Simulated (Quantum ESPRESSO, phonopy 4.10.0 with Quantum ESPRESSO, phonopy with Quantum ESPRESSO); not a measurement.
# KBr (Pm-3m): linear response and finite displacements, part 4 of 4

Do displaced supercells give the phonons of KBr (Pm-3m) that linear response gives?

Quantum ESPRESSO 7.5; DFT LDA, scalar-relativistic, plane waves, JTH PAW pseudopotentials.

So far. Step 11 (The LO-TO splitting (1 0 0)): The field moves one mode, from 106 to 163 cm⁻¹; the others stay. Step 13 (A changed mass): The top of the path falls from 163 to 133 cm⁻¹, a ratio of 0.82; a mode of that atom alone would give 0.71.

**15. Displaced cells**

Input file disp-002.in:

```
&control
   calculation = 'scf'
   prefix = 'x'
   outdir = './tmp'
   pseudo_dir = './pseudo'
   tprnfor = .true.
/
&system
   ibrav = 0
   nat = 16
   ntyp = 2
   ecutwfc = 40.0
   ecutrho = 200.0
   occupations = 'fixed'
   nbnd = 66
/
&electrons
   conv_thr = 1.0d-10
   mixing_beta = 0.7
   electron_maxstep = 100
/
ATOMIC_SPECIES
 K      39.0983  K.upf
 Br     79.9040  Br.upf
CELL_PARAMETERS angstrom
     7.665391294    0.000000000    0.000000000
     0.000000000    7.665391294    0.000000000
     0.000000000    0.000000000    7.665391294
ATOMIC_POSITIONS crystal
 K      0.000000000   0.000000000   0.000000000
 K      0.500000000   0.000000000   0.000000000
 K      0.000000000   0.500000000   0.000000000
 K      0.500000000   0.500000000   0.000000000
 K      0.000000000   0.000000000   0.500000000
 K      0.500000000   0.000000000   0.500000000
 K      0.000000000   0.500000000   0.500000000
 K      0.500000000   0.500000000   0.500000000
 Br     0.253913695   0.250000000   0.250000000
 Br     0.750000000   0.250000000   0.250000000
 Br     0.250000000   0.750000000   0.250000000
 Br     0.750000000   0.750000000   0.250000000
 Br     0.250000000   0.250000000   0.750000000
 Br     0.750000000   0.250000000   0.750000000
 Br     0.250000000   0.750000000   0.750000000
 Br     0.750000000   0.750000000   0.750000000
K_POINTS automatic
 3 3 3 0 0 0
```

Started as:

```sh
$ OMP_NUM_THREADS=1 pw.x -in disp-002.in > disp-002.out
```

Output:

```text
[banners, grids, parts of the stress and lines that vanish by symmetry left out]
[banner, memory and clock lines left out]
Program PWSCF v.7.5

[...]
kinetic-energy cutoff     =      40.0000  Ry
     charge density cutoff     =     200.0000  Ry
     scf convergence threshold =      1.0E-10
[...]
Exchange-correlation= SLA PW NOGX NOGC
                           (   1   4   0   0   0   0   0)
[...]
8 Sym. Ops. (no inversion) found ( 6 have fractional translation)
[...]
number of k points=     6
[...]
c_bands:  1 eigenvalues not converged
     c_bands:  1 eigenvalues not converged
[...]
c_bands:  1 eigenvalues not converged
     c_bands:  1 eigenvalues not converged
[...]
End of self-consistent calculation
[...]
highest occupied, lowest unoccupied level (ev):     3.4312    7.4413
[...]
atom    3 type  1   force =     0.00015106   -0.00011909    0.00011909
     atom    4 type  1   force =     0.00016704    0.00013635   -0.00013635
     atom    5 type  1   force =     0.00015106    0.00011909   -0.00011909
     atom    6 type  1   force =     0.00016704   -0.00013635    0.00013635
     atom    7 type  1   force =     0.00015106   -0.00011909   -0.00011909
     atom    8 type  1   force =     0.00016704    0.00013635    0.00013635
     atom    9 type  2   force =    -0.00231232    0.00000000    0.00000000
     atom   10 type  2   force =     0.00121386    0.00000000    0.00000000
     atom   11 type  2   force =    -0.00018109    0.00000000    0.00000000
     atom   12 type  2   force =     0.00007090    0.00000000    0.00000000
     atom   13 type  2   force =    -0.00018109    0.00000000    0.00000000
     atom   14 type  2   force =     0.00007090    0.00000000    0.00000000
     atom   15 type  2   force =    -0.00005483    0.00000000    0.00000000
     atom   16 type  2   force =     0.00010123    0.00000000    0.00000000
     Total force =     0.002716     Total SCF correction =     0.000002

     XML data file, charge density, pseudopotentials, collected wavefunctions


[key lines of the parts left out:]
!    total energy              =   -2462.53687279 Ry
convergence has been achieved in  14 iterations
```

It took 71 s on 1 thread of AMD EPYC 9R45, shared host.

**16. From forces to phonons**

Forces over shifts give the constants, and symmetry fills in the rest; only wavevectors that fit the supercell are exact.

This step: DFT LDA, scalar-relativistic, plane waves, JTH PAW pseudopotentials (phonopy 4.10.0 with Quantum ESPRESSO 7.5).

Input file phonons.py:

```python
import numpy as np
from ase.io import read
from phonopy import Phonopy
from phonopy.structure.atoms import PhonopyAtoms

cell = PhonopyAtoms(symbols=['K', 'Br'],
                    cell=[[3.83269565, 0.0, 0.0], [0.0, 3.83269565, 0.0], [0.0, 0.0, 3.83269565]],
                    scaled_positions=[[0.0, 0.0, 0.0], [0.5, 0.5, 0.5]])
ph = Phonopy(cell, supercell_matrix=np.diag([2, 2, 2]), primitive_matrix=np.eye(3))
ph.generate_displacements(distance=0.03)
n = len(ph.supercells_with_displacements)
print('displaced supercells:', n, 'of', len(ph.supercell), 'atoms')
forces = np.array([read(f'disp-{i + 1:03d}.out', format='espresso-out').get_forces() for i in range(n)])
ph.forces = forces - forces.mean(axis=1, keepdims=True)
ph.produce_force_constants()
ph.symmetrize_force_constants()
ph.run_mesh([2, 2, 2], is_gamma_center=True)
m = ph.get_mesh_dict()
for q, w, f in zip(m['qpoints'], m['weights'], m['frequencies']):
    print('q', np.round(q, 4), 'weight', w, 'THz', np.round(f, 3))
ph.run_mesh([15, 15, 15], is_gamma_center=True)
ph.run_thermal_properties(temperatures=[100, 300, 600, 900], cutoff_frequency=0.05)
for t, F, S, C in zip(*ph.thermal_properties.thermal_properties):
    print(f'T {t:.0f} K  F {F:.3f} kJ/mol  S {S:.3f} J/K/mol  Cv {C:.3f} J/K/mol')
```

Started as:

```sh
$ python phonons.py
```

Output:

```text
<dir> DeprecationWarning: get_mesh_dict() is deprecated. Use the mesh property to access the Mesh result object; its qpoints, weights, frequencies, eigenvectors, and group_velocities attributes replace the dict keys.
  m = ph.get_mesh_dict()
displaced supercells: 2 of 16 atoms
q [0. 0. 0.] weight 1 THz [-0.     0.     0.     3.186  3.186  3.186]
q [-0.5  0.   0. ] weight 3 THz [1.732 1.732 2.444 2.444 3.313 4.707]
q [-0.5 -0.5  0. ] weight 3 THz [1.477 2.286 2.56  2.56  3.907 3.907]
q [-0.5 -0.5 -0.5] weight 1 THz [2.886 2.886 2.886 3.528 3.528 3.528]
T 100 K  F 1.541 kJ/mol  S 42.126 J/K/mol  Cv 42.807 J/K/mol
T 300 K  F -12.856 kJ/mol  S 93.613 J/K/mol  Cv 49.007 J/K/mol
T 600 K  F -46.654 kJ/mol  S 127.858 J/K/mol  Cv 49.659 J/K/mol
T 900 K  F -88.239 kJ/mol  S 148.021 J/K/mol  Cv 49.781 J/K/mol
```

This step gave:

| Property | Result |
| --- | --- |
| mean frequency | 93.3 cm⁻¹ |
| Debye temperature (second moment) | 182 K |
| logarithmic mean frequency | 87.9 cm⁻¹ |
| lowest mode on the q mesh (acoustic ones at the zone centre apart) | 49.25 cm⁻¹ |
| zero-point energy per atom | 17.34 meV |
| vibrational entropy at 300 K | 46.73 J/(mol atoms K) |

No LO-TO term; unit eigenvectors of the mass-weighted matrix. The modes at Γ (shares of kinetic energy by element, %):

| mode | frequency (cm⁻¹) | symmetry | K % | Br % |
| --- | --- | --- | --- | --- |
| 1 | 0.0 | T1u | 33 | 67 |
| 2 | 0.0 | T1u | 33 | 67 |
| 3 | 0.0 | T1u | 33 | 67 |
| 4 | 106.3 | T1u | 67 | 33 |
| 5 | 106.3 | T1u | 67 | 33 |
| 6 | 106.3 | T1u | 67 | 33 |

Frequencies (cm⁻¹) at each irreducible wavevector; negative means imaginary. Frequencies by wavevector:

| q (fractions) | star | mode 1 | mode 2 | mode 3 | mode 4 | mode 5 | mode 6 |
| --- | --- | --- | --- | --- | --- | --- | --- |
| 0 0 0 | 1 | 0 | 0 | 0 | 106.3 | 106.3 | 106.3 |
| -0.5 0 0 | 3 | 57.79 | 57.79 | 81.53 | 81.53 | 110.5 | 157 |
| -0.5 -0.5 0 | 3 | 49.25 | 76.27 | 85.4 | 85.4 | 130.3 | 130.3 |
| -0.5 -0.5 -0.5 | 1 | 96.28 | 96.28 | 96.28 | 117.7 | 117.7 | 117.7 |

Phonopy, LO-TO term from ph.x's tensors. Phonon branches along the path, in cm⁻¹:

| point | branch 1 | branch 2 | branch 3 | branch 4 | branch 5 | branch 6 |
| --- | --- | --- | --- | --- | --- | --- |
| Γ | 0 | 0 | 0 | 106 | 106 | 163 |
| halfway | 34 | 34 | 74 | 97 | 97 | 162 |
| X | 58 | 58 | 82 | 82 | 110 | 157 |
| halfway | 54 | 79 | 79 | 92 | 115 | 141 |
| M | 49 | 76 | 85 | 85 | 130 | 130 |
| halfway | 42 | 60 | 88 | 90 | 122 | 138 |
| Γ | 0 | 0 | 0 | 106 | 106 | 163 |
| halfway | 65 | 65 | 91 | 113 | 113 | 124 |
| R | 96 | 96 | 96 | 118 | 118 | 118 |
| halfway | 77 | 77 | 88 | 98 | 115 | 132 |
| X | 58 | 58 | 82 | 82 | 110 | 157 |
| jump to R | 96 | 96 | 96 | 118 | 118 | 118 |
| halfway | 77 | 89 | 89 | 99 | 125 | 125 |
| M | 49 | 76 | 85 | 85 | 130 | 130 |

The phonon branches as a text plot (rows in cm⁻¹):

```
    160 |********               *****                    *
    153 |        **           **     *                 **
    146 |          *         *
    139 |           *                 *              **
    132 |            *****  *          *            *          **
    126 |            **  ****           *        ***        ***
    119 |           *        *           ***********      **
    112 |      *****          ***    ******     **  ****** *
    105 |***                    *****             **        *
     98 |   * *           **  **              **    *     *  *
     92 |    *     ***   *  **          ******* *******    ****
     85 |    ****** ****** **          *   *     ***   ***  * ***
     78 |        **********  *            *        **        * **
     71 |   *              *          *  *           **
     64 |        **         * *         *             **      *
     58 |      *****                 * *               ***
     51 |  *  *     ******** * *                               **
     44 |                   * *       *
     37 |    *               *  *   **
     31 |   *                 **
     24 | **                   **  **
     17 |                       **
     10 |**                      * *
      3 |*                        *
         Γ      X      M          Γ            R        X|R     M
```

Phonopy on the run's constants, 15x15x15 mesh, Gaussian sigma 2.0 cm-1. Phonon density of states against wavenumber; read off at these points; values in 1/cm⁻¹/cell:

| wavenumber (cm⁻¹) | Br | K |
| --- | --- | --- |
| -5.0 | 2.5e-6 | 2.5e-6 |
| 0.0 | 1.1e-4 | 6.0e-5 |
| 5.0 | 6.9e-5 | 3.5e-5 |
| 10.0 | 6.1e-4 | 3.0e-4 |
| 15.0 | 7.0e-4 | 3.3e-4 |
| 20.0 | 0.00245 | 0.00114 |
| 25.0 | 0.00396 | 0.00178 |
| 30.0 | 0.00519 | 0.00222 |
| 35.0 | 0.00776 | 0.00312 |
| 40.0 | 0.0117 | 0.00433 |
| 45.0 | 0.0178 | 0.00556 |
| 50.0 | 0.0342 | 0.00627 |
| 53.8 | 0.0482 | 0.00679 |
| 55.0 | 0.0463 | 0.00680 |
| 60.0 | 0.0427 | 0.00541 |
| 65.0 | 0.0303 | 0.00526 |
| 69.1 | 0.0392 | 0.006 |
| 70.0 | 0.0377 | 0.00547 |
| 75.0 | 0.0294 | 0.00907 |
| 80.0 | 0.0406 | 0.0337 |
| 85.0 | 0.0507 | 0.0504 |
| 88.0 | 0.0637 | 0.0540 |
| 90.0 | 0.0757 | 0.0528 |
| 91.5 | 0.0774 | 0.0503 |
| 95.0 | 0.0544 | 0.0404 |
| 100.0 | 0.0148 | 0.0292 |
| 105.0 | 0.0154 | 0.0289 |
| 109.2 | 0.0219 | 0.0334 |
| 110.0 | 0.0217 | 0.0335 |
| 115.0 | 0.0140 | 0.0362 |
| 120.0 | 0.0117 | 0.0447 |
| 123.4 | 0.0109 | 0.0491 |
| 125.0 | 0.00999 | 0.0485 |
| 130.0 | 0.00738 | 0.0425 |
| 135.0 | 0.00255 | 0.0262 |
| 140.0 | 0.00188 | 0.0186 |
| 145.0 | 0.00226 | 0.0191 |
| 150.0 | 0.00267 | 0.0174 |
| 155.0 | 0.00229 | 0.0130 |
| 160.0 | 0.0022 | 0.00722 |
| 165.0 | 2.4e-4 | 5.9e-4 |
| 170.0 | 0 | 0 |

Harmonic thermodynamic functions per atom, summed over the density of states scaled to three modes an atom; melting is ignored. Thermodynamic functions:

| T (K) | F_vib (meV/atom) | S (J/mol-atom/K) | C_V (J/mol-atom/K) |
| --- | --- | --- | --- |
| 0 | 17.34 | 0 | 0 |
| 50 | 15.94 | 8.394 | 14.29 |
| 100 | 8.14 | 21.03 | 21.31 |
| 200 | -22.66 | 36.9 | 23.95 |
| 300 | -66.33 | 46.73 | 24.49 |
| 400 | -118.6 | 53.81 | 24.69 |
| 500 | -177.3 | 59.33 | 24.78 |
| 600 | -241.2 | 63.85 | 24.83 |
| 700 | -309.4 | 67.68 | 24.86 |
| 800 | -381.4 | 71 | 24.88 |
| 900 | -456.5 | 73.93 | 24.89 |
| 1000 | -534.5 | 76.56 | 24.9 |

The path and the densities of states were interpolated afterwards from the same force constants, with ph.x's ε∞ and Born charges for the LO-TO term.

**17. Side by side: QE ph.x and QE displaced cells**

Worked out from the results:

```
root-mean-square difference             : 0.09 cm⁻¹
largest difference                      : 0.2 cm⁻¹
root-mean-square difference on the path : 0.1 cm⁻¹
largest difference on the path          : 0.2 cm⁻¹
```

The 12 of 21 modes that differ most. Frequencies side by side:

| q (reciprocal lattice) | mode | QE ph.x (cm⁻¹) | QE displaced cells (cm⁻¹) |
| --- | --- | --- | --- |
| 0 0 -0.5 | 3 | 81.49 | 81.53 |
| 0 0 -0.5 | 4 | 81.49 | 81.53 |
| 0 0 -0.5 | 5 | 110.6 | 110.5 |
| 0 -0.5 -0.5 | 1 | 49.35 | 49.25 |
| 0 -0.5 -0.5 | 2 | 76.23 | 76.27 |
| 0 -0.5 -0.5 | 3 | 85.53 | 85.4 |
| 0 -0.5 -0.5 | 4 | 85.53 | 85.4 |
| 0 -0.5 -0.5 | 5 | 130.3 | 130.3 |
| 0 -0.5 -0.5 | 6 | 130.3 | 130.3 |
| -0.5 -0.5 -0.5 | 1 | 96.48 | 96.28 |
| -0.5 -0.5 -0.5 | 2 | 96.48 | 96.28 |
| -0.5 -0.5 -0.5 | 3 | 96.48 | 96.28 |

The two runs side by side. Further quantities:

| quantity | QE ph.x | QE displaced cells |
| --- | --- | --- |
| CPU time (s, shared host) | 210 | 140 |

The interpolated bands of the two lie on top of each other.

At the solved wavevectors the largest difference (acoustic modes at Γ apart) is 0.1 % of the highest mode.

**18. Summary of results**

```yaml
space_group_after_relaxation: Pm-3m
volume_per_atom: 28.2 Å³
gap_on_the_k_mesh: 4.01 eV
highest_optical_zone_centre_mode_no_lo_to_term: 106.3 cm⁻¹
highest_mode_moved_by_the_lo_to_term: 162.8 cm⁻¹
mean_high_frequency_dielectric_constant: 3.15
largest_born_charge_in_size_third_of_the_trace: 1.20 e
mean_static_dielectric_constant: 7.39
q_mesh: 2×2×2
lowest_mode_on_the_q_mesh_acoustic_ones_at_the_zone_centre_apart: 49.4 cm⁻¹
zero_point_energy_per_atom: 17.4 meV
heat_capacity_at_300_k: 24.5 J/(mol atoms K)
vibrational_entropy_at_300_k: 46.7 J/(mol atoms K)
imaginary_modes_on_the_q_mesh: none
```

**Reading.** QE ph.x and QE displaced cells agree to 0.20 cm⁻¹ (0.1 % of the highest mode compared) on all solved modes but the acoustic ones at Γ, without the LO-TO term. KBr (Pm-3m) is dynamically stable on the 2×2×2 mesh; its spectrum reaches 163 cm⁻¹. At the LDA level the optical modes of KBr (Pm-3m) at the zone centre (no LO-TO term) lie at 106 cm⁻¹. Along the directions run, the highest mode that the macroscopic field moves lies at 163 cm⁻¹. Lattice motion raises the mean dielectric constant from 3.147 to 7.390. The Born charge of Br is -1.203 e against a formal charge of -1, somewhat above it. The Lyddane-Sachs-Teller relation holds: (ωLO/ωTO)² is 2.35 and ε₀/ε∞ is 2.35. These are harmonic frequencies at zero temperature: anharmonic shifts and linewidths and thermal expansion are left out. The q mesh stands for a supercell only 7.7 Å across, so branches between the solved wavevectors are rough. The structure comes from a database and need not be the phase that is stable at ambient conditions.

[Host names and launcher messages were left out of these logs when they were recorded.]

[Logs are printed without paths, hosts, clocks, repeated set-up lines and the standing remarks that a program may print on its own settings, such as how far it seeks lower states.]

[Hosts, paths, dates, database ids (printed as entryN), source tags and the programs' standing remarks are cut or masked in the printed files.]
